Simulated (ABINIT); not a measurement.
Related calculations, starting from WS2 (Tungstenite).

```
W S
1.0
     3.15320    0.00000    0.00000
    -1.57660    2.73075    0.00000
     0.00000    0.00000   12.32300
W S
2 4
Cartesian
  0.0000 1.8205 3.0808
  1.5766 0.9103 9.2423
  0.0000 1.8205 7.6711
  1.5766 0.9103 1.5096
  0.0000 1.8205 10.8134
  1.5766 0.9103 4.6519
```

The cell and positions come from the Crystallography Open Database and are kept as given unless a step says otherwise. Spin-orbit coupling is left out unless a run names it.

Binding of the lowest exciton below the direct gap on several meshes. The term is the screened Coulomb energy of one cell of the mesh. Program: ABINIT 10.8.3.

```
    run  mesh cell's Coulomb term (eV)  binding (eV)
15×15×4                        0.09135         0.096
12×12×4                          0.106         0.110
  9×9×4                         0.1284         0.127
  9×9×2                         0.1618         0.166
  3×3×1                          0.424         0.471
```

Fit the values against the mesh cell's Coulomb term by a straight line and predict the withheld run, 6×6×2 (mesh cell's Coulomb term = 0.212). How good is the prediction?

Least squares: the means are x = 0.1823 and y = 0.194 eV; Σ(x − x̄)(y − ȳ) = 0.08639 and Σ(x − x̄)² = 0.07584, so the slope is 1.139.

binding: -0.014 +1.1392 x eV, with an r.m.s. residual of 0.005 eV. It predicts 0.228 eV; the run gave 0.215 eV, a miss of −0.013 eV, 3 % of the range of the series. The prediction is good.

The binding follows the mesh's own term while the mesh is too coarse to resolve the exciton, and levels off only beyond that, so no converged binding can be read from this line.

Limits: not at the basis limit; no spin-orbit coupling; coarse k mesh.

Wall times in the study that this comes from, which may hold more runs than are used here (ABINIT, PBE, WS2, 6 atoms, cutoff 31 Ha), on shared hosts:

| run | k-mesh | bands | empty bands | screening cutoff | hardware | wall time |
| --- | --- | --- | --- | --- | --- | --- |
| SCF | 6×6×2 | – | – | – | 8 MPI ranks of Arm Neoverse V2 | 21 s |
| states at fixed density | 3×3×1 | 166 | – | – | 3 MPI ranks × 2 threads of Arm Neoverse V2 | 33 s |
| BSE | 3×3×1 | 28 | 2 | 3 Ha | 8 MPI ranks of Arm Neoverse V2 | 3.4 s |
| states at fixed density | 6×6×2 | 38 | – | – | 8 MPI ranks of Arm Neoverse V2 | 13 s |
| BSE | 6×6×2 | 28 | 2 | 3 Ha | 8 MPI ranks of Arm Neoverse V2 | 6.9 s |
| states at fixed density | 9×9×2 | 38 | – | – | 8 MPI ranks of Arm Neoverse V2 | 17 s |
| BSE | 9×9×2 | 28 | 2 | 3 Ha | 8 MPI ranks of Arm Neoverse V2 | 14 s |
| states at fixed density | 9×9×4 | 38 | – | – | 8 MPI ranks of Arm Neoverse V2 | 26 s |
| BSE | 9×9×4 | 28 | 2 | 3 Ha | 8 MPI ranks of Arm Neoverse V2 | 36 s |
| states at fixed density | 12×12×4 | 38 | – | – | 8 MPI ranks of Arm Neoverse V2 | 42 s |
| BSE | 12×12×4 | 28 | 2 | 3 Ha | 8 MPI ranks of Arm Neoverse V2 | 1.9 min |
| states at fixed density | 15×15×4 | 38 | – | – | 8 MPI ranks of Arm Neoverse V2 | 53 s |
| BSE | 15×15×4 | 28 | 2 | 3 Ha | 8 MPI ranks of Arm Neoverse V2 | 5.1 min |

Each time is that of one step. Some steps read the files of earlier runs, which need not all be listed here.

[Paths, hosts, dates, memory and timing lines, banners, echoed tables and standing remarks are left out of the program output.]

[Logs are printed without paths, hosts, clocks, repeated set-up lines and the standing remarks that a program may print on its own settings, such as how far it seeks lower states.]

[Runs of the session that timed out or met a known fault of the program may be left out.]

[Hosts, paths, dates, database ids (printed as entryN), source tags and the programs' standing remarks are cut or masked in the printed files.]

[G0W0 gaps are taken among the corrected bands and points alone; a level outside them can change the order at an edge.]

[Where the unnamed code stands beside ABINIT at settings called matched, ABINIT's density can come from a denser mesh and the files from another edition; pairs whose starting gaps differed by over 0.03 eV were left out, so agreement reads better than it is.]
